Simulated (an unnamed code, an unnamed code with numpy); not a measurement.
# Strain and the band edges of SiO2, part 2 of 2

Wanted: volume and shear deformation potentials of SiO2, with elastic constants from the same runs. The cell was relaxed beforehand at this level; its volume lies 1.2 % over that of the starting entry.

unnamed code; DFT PBEsol, scalar-relativistic, plane waves, PAW; PAW set soft_1.

So far. Step 5 (Strained cell: uniform, -0.5 %): The pressure is 2.07 GPa.

### 8. Strained cell: along z, +0.5 %

A stretch along z gives the potentials and stresses for that axis.

The cell differs from the one that the last finished run ended in (a 6.852 → 6.872 Å, b 6.852 → 6.872 Å, c 6.852 → 6.872 Å, α 98.7 → 98.5°, β 98.2 → 98.5°).

File input.yaml:

```yaml
crystal:
  lattice:
    - [-4.486636416, 4.486636416, 2.6389723599]
    - [4.486636416, -4.486636416, 2.6389723599]
    - [4.486636416, 4.486636416, -2.6389723599]
  atoms:
    - { symbol: Si, position: [0.1769041051, 0.1769041051, 0.3538082103] }
    - { symbol: Si, position: [0.8230958949, 0.1769041051, 0.0] }
    - { symbol: Si, position: [0.1769041051, 0.8230958949, 0.0] }
    - { symbol: Si, position: [0.8230958949, 0.8230958949, 0.6461917897] }
    - { symbol: O, position: [0.5, 0.5, 0.5] }
    - { symbol: O, position: [0.0, 0.5, 0.0] }
    - { symbol: O, position: [0.5, 0.0, 0.0] }
    - { symbol: O, position: [0.0, 0.0, 0.5] }
    - { symbol: O, position: [0.0, 0.2094243557, 0.2094243557] }
    - { symbol: O, position: [0.7905756443, 0.0, 0.7905756443] }
    - { symbol: O, position: [0.2094243557, 0.0, 0.2094243557] }
    - { symbol: O, position: [0.0, 0.7905756443, 0.7905756443] }
kpoints:
  mp_grid: { grid: [4, 4, 4] }
hamiltonian:
  xc: pbesol
  pseudopotentials: { kind: paw, paw: { folder: soft_1 }, xc_functional: pbe }
scf:
  occupations: { method: gaussian, width: 0.01 }
  n_extra_bands: 12
output:
  forces: true
  stress: true
  eigenvalues: true
  eigenstates: { kpoints: [[0.0, 0.0, 0.0], [0.5, 0.5, 0.5]] }
  write_potential: true
  volumetric_format: npy
basis:
  ecutwfc: 600.0
relax:
  adjacent_minimum: "off"
  f_tol: 0.002
  max_steps: 30
```

Launch:

```sh
> dft run input.yaml --threads 4 --pin off --max-ram 16384MiB --backend cpu --events-out ev --progress --plain --runs-dir out
```

Numbers of over 12 decimals in the logs are rounded to 6 here.

Output:

```text
[...]
Crystal: 12 atoms, lattice volume = 212.489 Å³
Basis set: ecut = 600 eV, 7131 PW (Γ), exchange–correlation on 120×120×120 points (8 copies of the dense FFT grid, shifted against one another)
Bands: 44, of which v1, the nominal top of the filled ones, is band 32 counted from 1 (31 counted from 0)
Symmetry: 16 space group operations
[...]
- { symbol: O, position: [0.5, 0.5, 0.5] }
    - { symbol: O, position: [-2.7755575615628914e-17, 0.5, 0.0] }
    - { symbol: O, position: [0.5, -2.7755575615628914e-17, 0.0] }
    - { symbol: O, position: [2.7755575615628914e-17, 2.7755575615628914e-17, 0.5] }
    - { symbol: O, position: [0, 0.209527, 0.209527] }
    - { symbol: O, position: [0.790473, 0, 0.790473] }
    - { symbol: O, position: [0.209527, 0, 0.209527] }
    - { symbol: O, position: [0, 0.790473, 0.790473] }
[key lines of the parts left out:]
SCF converged after 5 iterations
Free energy (F): -6986.412597 eV
Fermi energy:    2.499917 eV
P = ⅓ Tr σ = -0.7458 GPa (-7.458 kbar)
```

Elapsed: 15 s, on 4 threads of Arm Neoverse V1, shared host; peak memory 0.81 GiB; 57 s of CPU time.

From the run's Fermi level; bands 1 to 32 are filled. Levels at the listed points:

```tsv
k1	k2	k3	band 30 (eV)	band 31 (eV)	band 32 (eV)	band 33 (eV)	band 34 (eV)	band 35 (eV)
0	0	0	-3.418	-2.756	-2.728	2.728	5.58	5.616
0.5	0.5	0.5	-2.91	-2.736	-2.736	4.759	4.759	4.976
```

### 9. Strained cell: along z, -0.5 %

The same strain reversed: the difference of the two runs gives the linear term.

The cell differs from the one that the last finished run ended in (γ 134.8 → 135.2°; other edges change by under 0.2 %).

input.yaml: that of step 8 with these lines changed.

```diff
@@ -2,5 +2,5 @@
   lattice:
-    - [-4.486636416, 4.486636416, 2.6389723599]
-    - [4.486636416, -4.486636416, 2.6389723599]
-    - [4.486636416, 4.486636416, -2.6389723599]
+    - [-4.486636416, 4.486636416, 2.6127139285]
+    - [4.486636416, -4.486636416, 2.6127139285]
+    - [4.486636416, 4.486636416, -2.6127139285]
   atoms:
```

Output:

```text
[...]
Crystal: 12 atoms, lattice volume = 210.375 Å³
Basis set: ecut = 600 eV, 7075 PW (Γ), exchange–correlation on 120×120×120 points (8 copies of the dense FFT grid, shifted against one another)
Bands: 44, of which v1, the nominal top of the filled ones, is band 32 counted from 1 (31 counted from 0)
Symmetry: 16 space group operations
[...]
- { symbol: Si, position: [0.823340, 0.823340, 0.646680] }
    - { symbol: O, position: [0.500000, 0.500000, 0.500000] }
    - { symbol: O, position: [0.0, 0.500000, 0.0] }
    - { symbol: O, position: [0.500000, 0.0, 0.0] }
    - { symbol: O, position: [0.0, 0.0, 0.500000] }
    - { symbol: O, position: [0, 0.209348, 0.209348] }
    - { symbol: O, position: [0.790652, 0, 0.790652] }
    - { symbol: O, position: [0.209348, 0, 0.209348] }
    - { symbol: O, position: [0, 0.790652, 0.790652] }
[key lines of the parts left out:]
SCF converged after 5 iterations
Free energy (F): -6986.412576 eV
Fermi energy:    2.588898 eV
P = ⅓ Tr σ = 0.7565 GPa (7.565 kbar)
```

Run time: 15 s. Hardware: 4 threads; peak memory 0.81 GiB.

From the run's Fermi level; bands 1 to 32 are filled. Levels at the listed points:

```tsv
k1	k2	k3	band 30 (eV)	band 31 (eV)	band 32 (eV)	band 33 (eV)	band 34 (eV)	band 35 (eV)
0	0	0	-3.389	-2.758	-2.754	2.744	5.674	5.746
0.5	0.5	0.5	-2.95	-2.744	-2.744	4.845	4.845	4.922
```

### 10. Deformation potentials

Levels of different cells share no zero. Differences between bands need none; single edges are taken against the potential at the nuclei.

This step: DFT PBEsol, scalar-relativistic, plane waves, PAW; PAW set soft_1 (unnamed code with numpy post-processing).

Numbers from this step:

* modulus for uniform scaling (Voigt): 134 GPa
* conduction volume potential: -1.269 eV, from the electrostatic potential at the nuclei
* valence volume potential: 1.823 eV, from the electrostatic potential at the nuclei
* longitudinal constants: 129.9, 129.9, 233.6 GPa, along x, y and z of the run's Cartesian frame, ions relaxed
* effective acoustic potentials: 1.26, 1.82 eV, electrons and holes, as the scattering model takes them: the volume part, with a shear part where a uniaxial potential or b and d were obtained; below cubic symmetry the r.m.s. over the strain directions that were run, each counted once
* bulk modulus: 130.2 GPa
* volume deformation potential of the gap: -3.092 eV, dE_gap/dlnV
* pressure coefficient of the gap: 24.8 meV/GPa

Central differences at +-0.005; hydro per unit volume strain; mean over a degenerate set; potential at the nuclei: smooth potential under a Gaussian of 0.2 Å, mean over atoms; neither reference gives absolute potentials. Deformation, by row:

```tsv
strain	band	point	kx (Å⁻¹)	ky (Å⁻¹)	kz (Å⁻¹)	dE/d(strain), from the electrostatic potential at the nuclei (eV)	the same from the deepest semicore band (eV)	lowest branch less the mean (eV)	highest branch less the mean (eV)
hydro	conduction	Γ	0	0	0	-1.269	-	-	-
hydro	valence	M	0	-0.7	0	1.823	-	0	0
xx	conduction	Γ	0	0	0	-1.276	-	-	-
xx	valence	M	0	-0.7	0	2.089	-	-0.781	0.781
zz	conduction	Γ	0	0	0	-1.234	-	-	-
zz	valence	M	0	-0.7	0	1.272	-	0	0
```

One per cent more volume, by uniform scaling, moves the gap of 5.47 eV by -31 meV.

### 11. Summary of results

```yaml
modulus_for_uniform_scaling_voigt: 134 GPa
conduction_volume_potential: -1.269 eV, from the electrostatic potential at the nuclei
valence_volume_potential: 1.823 eV, from the electrostatic potential at the nuclei
longitudinal_constants: 129.9, 129.9, 233.6 GPa, along x, y and z of the run's Cartesian frame, ions relaxed
effective_acoustic_potentials: 1.26, 1.82 eV, electrons and holes, as the scattering model takes them: the volume part, with a shear part where a uniaxial potential or b and d were obtained; below cubic symmetry the r.m.s. over the strain directions that were run, each counted once
bulk_modulus: 130.2 GPa
volume_deformation_potential_of_the_gap: -3.092 eV, dE_gap/dlnV
pressure_coefficient_of_the_gap: 24.8 meV/GPa
```

The gap changes by -3.09 eV per unit of uniform volume strain, and by 25 meV per GPa of hydrostatic pressure. Uniform shrinking of the cell opens the gap. Differences between bands need no reference. Shifts of a single edge depend on the reference, and the one used here is not absolute. A zone-centre mode is imaginary: this structure is unstable and would distort. An elastic constant combination is negative: this structure is mechanically unstable. The PAW files were made for PBE, whichever functional acts on the valence electrons. Below cubic symmetry pressure strains the axes unequally, so the pressure coefficient is built from the potentials along the axes and differs from −a/B.

[Launcher and loader lines and one remark on files are left out of these logs.]

[Logs are printed without paths, hosts, clocks, repeated set-up lines and the standing remarks that a program may print on its own settings, such as how far it seeks lower states.]

[Hosts, paths, dates, database ids (printed as entryN), source tags and the programs' standing remarks are cut or masked in the printed files.]
